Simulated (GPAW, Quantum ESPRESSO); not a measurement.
# O K ELNES/XANES of NaHO (Cmcm) from DFT

Aim: the O K edge of NaHO (Cmcm) by two routes, a Lanczos recursion (XSpectra) and a sum over empty bands (GPAW), to see which features are robust.

Program: Quantum ESPRESSO 7.5. Level of theory: core-hole supercells, plane-wave PAW LDA (first program; GPAW 26.7.0 follows as the second). Results are calculated unless marked as measured.

This is a report of a sequence of runs, with most program output left out.

## 1. The starting structure

Symmetry: Cmcm, No. 63, orthorhombic system. Conventional cell: a = 3.369 Å, b = 10.903 Å, c = 3.353 Å, α = 90.00°, β = 90.00°, γ = 90.00°. Nearest to Na lie 5 O at 2.28 to 2.40 Å. Nearest to O lie 1 H at 0.97 Å and 5 Na at 2.28 to 2.40 Å. H has 1 O at 0.97 Å nearest. Farther neighbours and most contacts between anions are not listed.

## 2. The field without a hole (Quantum ESPRESSO)

A plain self-consistent run shows whether there is a gap, which decides the set-up of the core-hole run.

The PAW data sets are made with ld1.x, with reconstruction data.

File scf.in:

```
&control
   calculation='scf', prefix='x', pseudo_dir='../pp', outdir='tmp', tprnfor=.true.
/
&system
   ibrav=0, nat=6, ntyp=4, nbnd=20
   ecutwfc=62, ecutrho=360
   occupations='smearing', smearing='mv', degauss=0.015
/
&electrons
   conv_thr=6.0e-08, electron_maxstep=120
   mixing_beta=0.5
/
ATOMIC_SPECIES
Na 1.0 Na.lda-spnl-kjpaw.UPF
O3 1.0 O.lda-n-kjpaw.UPF
O 1.0 O.lda-n-kjpaw.UPF
H 1.0 H.lda-n-kjpaw.UPF
CELL_PARAMETERS angstrom
  1.68429369 -5.45125842 0.00000000
  1.68429369 5.45125842 0.00000000
  0.00000000 0.00000000 3.35314460
ATOMIC_POSITIONS crystal
Na   0.66068900 0.33931100 0.25000000
Na   0.33931100 0.66068900 0.75000000
O3   0.13047435 0.86952565 0.75000000
O    0.86952565 0.13047435 0.25000000
H    0.95804366 0.04195634 0.25000000
H    0.04195634 0.95804366 0.75000000
K_POINTS automatic
8 8 8 0 0 0
```

Launch:

```sh
> OMP_NUM_THREADS=1 mpirun --oversubscribe --bind-to none -np 4 pw.x -nk 4 -in scf.in > scf.out
```

Elapsed: 44 s, on 4 MPI ranks of Arm Neoverse V2, shared host; peak memory 0.12 GiB.

Absorbing atoms carry a label of their own (element plus a letter or digit), as the spectrum program needs them as separate species.

The mesh shows a gap of 2.89 eV, so the hole is first treated in a charged cell, without the excited electron.

## 3. Spectrum without a core hole, O atom 3 (Quantum ESPRESSO)

Without a hole the spectrum is the empty density of states of the right symmetry on the absorber, weighted by matrix elements. It needs only the small cell and serves as the baseline.

The absorber has 1 H at 0.97 Å, 1 Na at 2.28 Å and 4 Na at 2.40 Å (distorted octahedral, site symmetry m2m).

File xspectra.in:

```
&input_xspectra
   calculation='xanes_dipole', edge='K'
   prefix='x', outdir='tmp', xiabs=2, xe0=3.0295
   xonly_plot=.false., x_save_file='xanes.sav'
   xniter=3000, xcheck_conv=20, xerror=0.005
   xcoordcrys=.false., xepsilon(1)=1, xepsilon(2)=0, xepsilon(3)=0
/
&plot
   xnepoint=413, xemin=-10, xemax=45, terminator=.true., cut_occ_states=.true.
   xgamma=0.4
/
&pseudos
   filecore='../O.wfc'
/
&cut_occ
   cut_desmooth=0.1, cut_stepl=0.05, cut_stepu=0.05, cut_ierror=1e-5
/
7 7 7 0 0 0
```

Launch:

```sh
> OMP_NUM_THREADS=1 mpirun --oversubscribe --bind-to none -np 4 xspectra.x -nk 4 -in xspectra.in > xspectra.out
```

Elapsed: 4.9 min, on 4 MPI ranks; peak memory 0.09 GiB.

The O K spectrum, O atom 3, no core hole (energy from the lowest empty level; intensity scaled to a mean of 1 over the first 20 eV; the points at xe0, where the cut of filled states can leave a spike, are interpolated; polarised curves are means over the symmetry-equivalent atoms):

```csv
E (eV),isotropic,ε ∥ x,ε ∥ y,ε ∥ z
-2.00,0.04,0.03,0.05,0.03
-1.25,0.05,0.04,0.07,0.04
-0.50,0.07,0.05,0.10,0.06
0.25,0.14,0.10,0.22,0.11
1.00,0.32,0.21,0.52,0.23
1.75,0.56,0.39,0.85,0.43
2.50,0.67,0.49,0.99,0.53
3.25,0.86,0.65,1.20,0.74
4.00,0.93,0.81,1.21,0.75
4.75,1.06,0.88,1.44,0.85
5.50,1.10,0.75,1.57,0.97
6.25,1.81,1.18,2.34,1.92
7.00,1.89,1.55,2.47,1.64
7.75,1.97,2.02,1.94,1.96
8.50,1.10,1.16,1.12,1.00
9.25,0.69,0.67,0.74,0.66
10.00,0.62,0.74,0.65,0.48
10.75,0.90,1.26,0.82,0.62
11.50,0.86,1.23,0.63,0.71
12.25,0.70,0.83,0.57,0.68
13.00,1.03,1.05,1.01,1.03
13.75,1.37,1.24,1.41,1.45
14.50,1.12,0.69,1.64,1.03
15.25,1.14,0.57,1.79,1.05
16.00,1.00,0.65,1.32,1.03
16.75,0.84,0.62,1.11,0.79
17.50,0.83,0.66,1.07,0.77
18.25,1.09,0.88,1.40,1.01
19.00,1.18,1.02,1.51,1.02
19.75,1.16,1.29,1.23,0.96
20.50,1.04,1.38,1.03,0.70
21.25,1.08,1.13,1.21,0.92
22.00,1.05,0.91,1.33,0.91
22.75,1.07,0.88,1.46,0.87
23.50,0.97,0.71,1.20,1.01
24.25,0.74,0.64,0.74,0.83
25.00,0.68,0.69,0.71,0.65
25.75,0.67,0.86,0.55,0.62
26.50,0.59,0.65,0.53,0.60
27.25,0.49,0.42,0.54,0.51
28.00,0.47,0.36,0.59,0.47
28.75,0.47,0.38,0.54,0.48
29.50,0.48,0.49,0.50,0.46
30.25,0.45,0.44,0.42,0.49
31.00,0.46,0.41,0.36,0.60
31.75,0.52,0.49,0.38,0.69
```

Main maxima below 24 eV (height): 3.1 eV (0.89), 6.4 eV (1.85), 7.6 eV (2.00), 13.7 eV (1.40), 15.0 eV (1.17), 18.6 eV (1.23) and 21.1 eV (1.09). A K edge sees empty p states on the absorber.

## 4. Another broadening

The final state's lifetime shortens with energy, so measured features broaden above the edge; the saved Lanczos coefficients are redrawn with a width that grows.

File xspectra_plot.in:

```
&input_xspectra
   calculation='xanes_dipole', edge='K'
   prefix='x', outdir='tmp', xiabs=2, xe0=3.0295
   xonly_plot=.true., x_save_file='xanes.sav'
   xniter=3000, xcheck_conv=20, xerror=0.005
   xcoordcrys=.false., xepsilon(1)=1, xepsilon(2)=0, xepsilon(3)=0
/
&plot
   xnepoint=413, xemin=-10, xemax=45, terminator=.true., cut_occ_states=.true.
   gamma_mode='variable', gamma_energy(1)=4, gamma_energy(2)=25, gamma_value(1)=0.3, gamma_value(2)=2.5
/
&pseudos
   filecore='../O.wfc'
/
&cut_occ
   cut_desmooth=0.1, cut_stepl=0.05, cut_stepu=0.05, cut_ierror=1e-5
/
7 7 7 0 0 0
```

Launch:

```sh
> OMP_NUM_THREADS=1 xspectra.x -in xspectra_plot.in > xspectra_plot.out
```

Run time: 14 s. Hardware: 1 MPI rank; peak memory 0.06 GiB.

With a Lorentzian half width 0.3 eV up to 4 eV, rising linearly to 2.5 eV at 25 eV (counted from xe0, 1.4 eV below the zero used here), the maxima are 2.2 eV (0.73), 3.1 eV (0.95), 7.1 eV (1.75), 14.1 eV (1.09) and 19.1 eV (1.02).

## 5. Reference energy of the supercell (Quantum ESPRESSO)

The photon energy needs a difference of total energies, so the cell and mesh of the coming hole run are first run without a hole.

File scf.in:

```
&control
   calculation='scf', prefix='x', pseudo_dir='../pp', outdir='tmp', tprnfor=.true.
/
&system
   ibrav=0, nat=12, ntyp=3, nbnd=36
   ecutwfc=62, ecutrho=360
   occupations='fixed'
/
&electrons
   conv_thr=1.2e-07, electron_maxstep=120
   mixing_beta=0.5
/
ATOMIC_SPECIES
Na 1.0 Na.lda-spnl-kjpaw.UPF
O 1.0 O.lda-n-kjpaw.UPF
H 1.0 H.lda-n-kjpaw.UPF
CELL_PARAMETERS angstrom
  3.36858739 0.00000000 3.35314460
  -3.36858739 0.00000000 3.35314460
  1.68429369 -5.45125842 0.00000000
ATOMIC_POSITIONS crystal
Na   0.29465550 0.95534450 0.32137800
Na   0.79465550 0.45534450 0.32137800
Na   0.70534450 0.04465550 0.67862200
Na   0.20534450 0.54465550 0.67862200
O    0.80976282 0.94023718 0.26094870
O    0.30976282 0.44023717 0.26094870
O    0.19023718 0.05976282 0.73905130
O    0.69023718 0.55976282 0.73905130
H    0.14597817 0.10402183 0.91608732
H    0.64597817 0.60402183 0.91608732
H    0.85402183 0.89597817 0.08391268
H    0.35402183 0.39597817 0.08391268
K_POINTS automatic
4 4 4 0 0 0
```

Launch:

```sh
> OMP_NUM_THREADS=1 mpirun --oversubscribe --bind-to none -np 4 pw.x -nk 4 -in scf.in > scf.out
```

Elapsed: 55 s, on 4 MPI ranks; peak memory 0.16 GiB.

Reference energy: -25814.019 eV with the cores included.

## 6. The atom with a core hole (Quantum ESPRESSO)

The frozen core must hold the hole, so the absorber gets a data set of its own.

File O.lda-n-kjpaw-1sch.ld1.in:

```
&input
   title='O', zed=8., rel=1, iswitch=3, dft='PZ',
   config='1s1 2s2 2p5'
/
&inputp
   file_pseudopw='O.lda-n-kjpaw-1sch.UPF', author='',
   lpaw=.true.,
   pseudotype=3,
   lloc=-1,
   rcloc=1.1,
   which_augfun='PSQ',
   rmatch_augfun_nc=.true.,
   nlcc=.true.,
   new_core_ps=.true.,
   rcore=0.7,
   tm=.true.,
   zval=7,
   lgipaw_reconstruction=.true., use_paw_as_gipaw=.true.
/
4
2S  1  0  2.00  0.00  1.00  1.30  0.0
2S  1  0  0.00  1.00  1.00  1.30  0.0
2P  2  1  5.00  0.00  0.90  1.35  0.0
2P  2  1  0.00  0.05  0.90  1.35  0.0
```

Launch:

```sh
> ld1.x < O.lda-n-kjpaw-1sch.ld1.in > O.lda-n-kjpaw-1sch.ld1.out
```

Elapsed: 0.56 s, on 1 MPI rank; peak memory 0.16 GiB.

Removing the core electron and adding it to the valence shell costs the free atom 530.6 eV.

## 7. Supercell with FCH, O atom 3 (Quantum ESPRESSO)

The holes are 4.8 Å apart. The excited electron is left out and a uniform background balances the charge.

scf.in: that of step 5 with these lines changed.

```diff
@@ -4,5 +4,6 @@
 &system
-   ibrav=0, nat=12, ntyp=3, nbnd=36
+   ibrav=0, nat=12, ntyp=4, nbnd=36
    ecutwfc=62, ecutrho=360
    occupations='fixed'
+   tot_charge=1
 /
@@ -14,2 +15,3 @@
 Na 1.0 Na.lda-spnl-kjpaw.UPF
+O0 1.0 O.lda-n-kjpaw-1sch.UPF
 O 1.0 O.lda-n-kjpaw.UPF
@@ -25,3 +27,3 @@
 Na   0.20534450 0.54465550 0.67862200
-O    0.80976282 0.94023718 0.26094870
+O0   0.80976282 0.94023718 0.26094870
 O    0.30976282 0.44023717 0.26094870
```

Launch:

```sh
> OMP_NUM_THREADS=1 mpirun --oversubscribe --bind-to none -np 4 pw.x -nk 4 -in scf.in > scf.out
```

Elapsed: 33 s, on 4 MPI ranks; peak memory 0.13 GiB.

Energy with the hole: -25283.854 eV, cores included.

## 8. Spectrum with FCH, O atom 3 (Quantum ESPRESSO)

The Lanczos recursion gives the spectrum without computing empty bands; each polarisation needs a run of its own on the full k mesh. xe0 is set between filled and empty states, and states below it are cut. The file of filecore holds the core orbital, taken from the hole-free data set.

xspectra.in: that of step 3 with these lines changed.

```diff
@@ -2,3 +2,3 @@
    calculation='xanes_dipole', edge='K'
-   prefix='x', outdir='tmp', xiabs=2, xe0=3.0295
+   prefix='x', outdir='tmp', xiabs=2, xe0=3.1064
    xonly_plot=.false., x_save_file='xanes.sav'
@@ -17,2 +17,2 @@
 /
-7 7 7 0 0 0
+5 5 4 0 0 0
```

xspectra_1.in, as its differences from xspectra.in of step 8:

```diff
@@ -5,3 +5,3 @@
    xniter=3000, xcheck_conv=20, xerror=0.005
-   xcoordcrys=.false., xepsilon(1)=1, xepsilon(2)=0, xepsilon(3)=0
+   xcoordcrys=.false., xepsilon(1)=0, xepsilon(2)=1, xepsilon(3)=0
 /
```

xspectra_2.in, as its differences from xspectra_1.in of step 8:

```diff
@@ -5,3 +5,3 @@
    xniter=3000, xcheck_conv=20, xerror=0.005
-   xcoordcrys=.false., xepsilon(1)=0, xepsilon(2)=1, xepsilon(3)=0
+   xcoordcrys=.false., xepsilon(1)=0, xepsilon(2)=0, xepsilon(3)=1
 /
```

Launch:

```sh
> OMP_NUM_THREADS=1 mpirun --oversubscribe --bind-to none -np 4 xspectra.x -nk 4 -in xspectra.in > xspectra.out
```

Run time: 5.2 min. Hardware: 4 MPI ranks; peak memory 0.11 GiB.

The O K spectrum, O atom 3, full core hole (charged cell) (energy from the lowest empty level; intensity scaled to a mean of 1 over the first 20 eV; the points at xe0, where the cut of filled states can leave a spike, are interpolated; polarised curves are means over the symmetry-equivalent atoms):

```csv
E (eV),isotropic,ε ∥ x,ε ∥ y,ε ∥ z
-2.0,0.05,0.02,0.09,0.03
-1.0,0.08,0.03,0.17,0.04
0.0,0.19,0.06,0.44,0.06
1.0,0.64,0.12,1.66,0.14
2.0,1.17,0.20,3.06,0.24
3.0,0.98,0.67,1.43,0.84
4.0,1.38,0.89,2.37,0.88
5.0,1.26,0.87,2.11,0.80
6.0,1.70,1.09,2.52,1.50
7.0,1.74,1.71,1.72,1.79
8.0,1.18,1.55,0.85,1.13
9.0,0.52,0.56,0.52,0.47
10.0,0.57,0.56,0.62,0.52
11.0,0.81,1.16,0.81,0.48
12.0,0.78,0.88,0.74,0.71
13.0,1.04,0.80,1.35,0.96
14.0,1.28,0.82,1.66,1.36
15.0,1.01,0.58,1.62,0.84
16.0,0.81,0.58,1.04,0.81
17.0,0.86,0.72,0.87,1.00
18.0,1.00,1.02,1.09,0.89
19.0,1.00,1.08,1.05,0.87
20.0,0.94,1.12,0.93,0.76
21.0,0.86,0.89,1.04,0.66
22.0,0.73,0.60,0.87,0.73
23.0,0.73,0.58,0.93,0.70
24.0,0.59,0.52,0.58,0.67
25.0,0.54,0.58,0.46,0.57
26.0,0.55,0.73,0.36,0.57
27.0,0.45,0.45,0.40,0.51
28.0,0.40,0.32,0.48,0.40
29.0,0.41,0.34,0.42,0.46
30.0,0.45,0.51,0.37,0.46
31.0,0.50,0.46,0.36,0.69
32.0,0.53,0.53,0.41,0.64
```

Main maxima below 24 eV (height): 1.9 eV (1.24), 4.0 eV (1.39), 4.7 eV (1.32), 6.2 eV (1.72), 7.1 eV (1.76) and 13.6 eV (1.35). 

The hole costs E(hole) − E(ground) = 530.16 eV, and the lowest empty level of the hole cell lies at 4.17 eV, which puts the zero at 534.34 eV. One term is added: -8.83 eV, since the hole is spin-paired here and a spin-polarised one costs that much less in the free atom (computed apart). The photon energy is then 525.51 eV. The functional and the charged cell's background leave an error in such absolute values: in the free atom LDA prices this hole 4.1 eV below PBE (computed apart), and PBE is itself good to a few eV.

## 9. Another broadening

xspectra_plot.in: that of step 4 with these lines changed.

```diff
@@ -2,3 +2,3 @@
    calculation='xanes_dipole', edge='K'
-   prefix='x', outdir='tmp', xiabs=2, xe0=3.0295
+   prefix='x', outdir='tmp', xiabs=2, xe0=3.1064
    xonly_plot=.true., x_save_file='xanes.sav'
@@ -17,2 +17,2 @@
 /
-7 7 7 0 0 0
+5 5 4 0 0 0
```

Launch:

```sh
> OMP_NUM_THREADS=1 xspectra.x -in xspectra_plot.in > xspectra_plot.out
```

Elapsed: 6.7 s, on 1 MPI rank; peak memory 0.04 GiB.

With a Lorentzian half width 0.3 eV up to 4 eV, rising linearly to 2.5 eV at 25 eV (counted from xe0, 1.1 eV below the zero used here), the maxima are 1.7 eV (1.45), 3.2 eV (1.13), 4.0 eV (1.42), 6.3 eV (1.63) and 13.9 eV (1.04).

## 10. Supercell with XCH, O atom 3 (Quantum ESPRESSO)

The holes are 4.8 Å apart. The excited electron is kept in the cell, where it fills the lowest empty states and screens the hole.

Changed against the first core-hole run: core hole to XCH.

scf.in: that of step 7 with these lines changed.

```diff
@@ -4,6 +4,5 @@
 &system
-   ibrav=0, nat=12, ntyp=4, nbnd=36
+   ibrav=0, nat=12, ntyp=4, nbnd=40
    ecutwfc=62, ecutrho=360
-   occupations='fixed'
-   tot_charge=1
+   occupations='smearing', smearing='gaussian', degauss=0.003
 /
```

Launch:

```sh
> OMP_NUM_THREADS=1 mpirun --oversubscribe --bind-to none -np 4 pw.x -nk 4 -in scf.in > scf.out
```

Wall time 32 s (4 MPI ranks); peak memory 0.17 GiB.

Energy with the hole: -25278.630 eV, cores included.

## 11. Excitation energy, O atom 3 (Quantum ESPRESSO)

With the excited electron kept in the cell the system stays neutral, and the energy difference is an excitation energy by itself. In a small cell that electron takes up a good share of the lowest empty band, or all of one, which shifts the value from the true onset.

The total-energy difference is 535.39 eV. With the free-atom term of -8.83 eV for this edge, the photon energy is 526.56 eV.

## 12. Ground state of the crystal (GPAW)

The second program starts from its own ground state, on the same cell and functional.

File scf.py:

```python
import numpy as np
from ase import Atoms
from ase.parallel import parprint, paropen
from gpaw import GPAW, PW, FermiDirac, Mixer, MixerDif, setup_paths
from gpaw.test import gen
setup_paths.insert(0, '.')
gen('O', name='nch1s', xcname='LDA', corehole=(1, 0, 0), write_xml=True)
from gpaw.mpi import world
world.barrier()

atoms = Atoms('Na2O2H2',
    cell=[[1.68429369, -5.45125842, 0],
     [1.68429369, 5.45125842, 0],
     [0, 0, 3.3531446]],
    scaled_positions=[[0.660689, 0.339311, 0.25],
     [0.339311, 0.660689, 0.75],
     [0.13047435, 0.86952565, 0.75],
     [0.86952565, 0.13047435, 0.25],
     [0.95804366, 0.04195634, 0.25],
     [0.04195634, 0.95804366, 0.75]],
    pbc=True)
atoms.calc = calc = GPAW(legacy_gpaw=True, mode=PW(500, force_complex_dtype=True), xc='LDA', setups={2: 'nch1s'},
    kpts={'size': (8, 8, 7), 'gamma': True}, occupations=FermiDirac(0.05),
    charge=0, mixer=Mixer(0.1, 5, 50), maxiter=150,
    convergence={'density': 0.0001, 'eigenstates': 1e-6}, txt='scf.txt')
energy = atoms.get_potential_energy() + calc.get_reference_energy()
ef = calc.get_fermi_level()
out = dict(energy=energy, fermi=ef, forces=atoms.get_forces().tolist())
parprint(f'all-electron energy {energy:.4f} eV, Fermi level {ef:.4f} eV')
ev = np.array([[calc.get_eigenvalues(k, s) for k in range(len(calc.get_ibz_k_points()))] for s in range(calc.get_number_of_spins())])
out['homo'], out['lumo'], out['counts'] = ev[ev < ef].max(), ev[ev > ef].min(), sorted(set((ev < ef).sum((0, 2)).tolist()))
out['filled'] = (ev[:, 0] < ef).sum(1).tolist()
import json
with paropen('out.json', 'w') as f:
    json.dump(out, f)
```

Launch:

```sh
> OMP_NUM_THREADS=1 mpirun -n 4 gpaw python scf.py
```

The mesh shows a gap of 2.89 eV, so the hole is first treated in a charged cell, without the excited electron.

(Part 1 of 3 ends here.)

[Logs are printed without paths, hosts, clocks, repeated set-up lines and the standing remarks that a program may print on its own settings, such as how far it seeks lower states.]

[Hosts, paths, dates, database ids (printed as entryN), source tags and the programs' standing remarks are cut or masked in the printed files.]

[Lists of maxima count a maximum above −3 eV only where it reaches 4 % of the highest in the window and stands out from its surroundings by 2 % of it (1.5 % where it reaches 55 %); shoulders and weaker maxima are passed over, and of the rest the first, up to two pre-edge ones and the few strongest are named.]
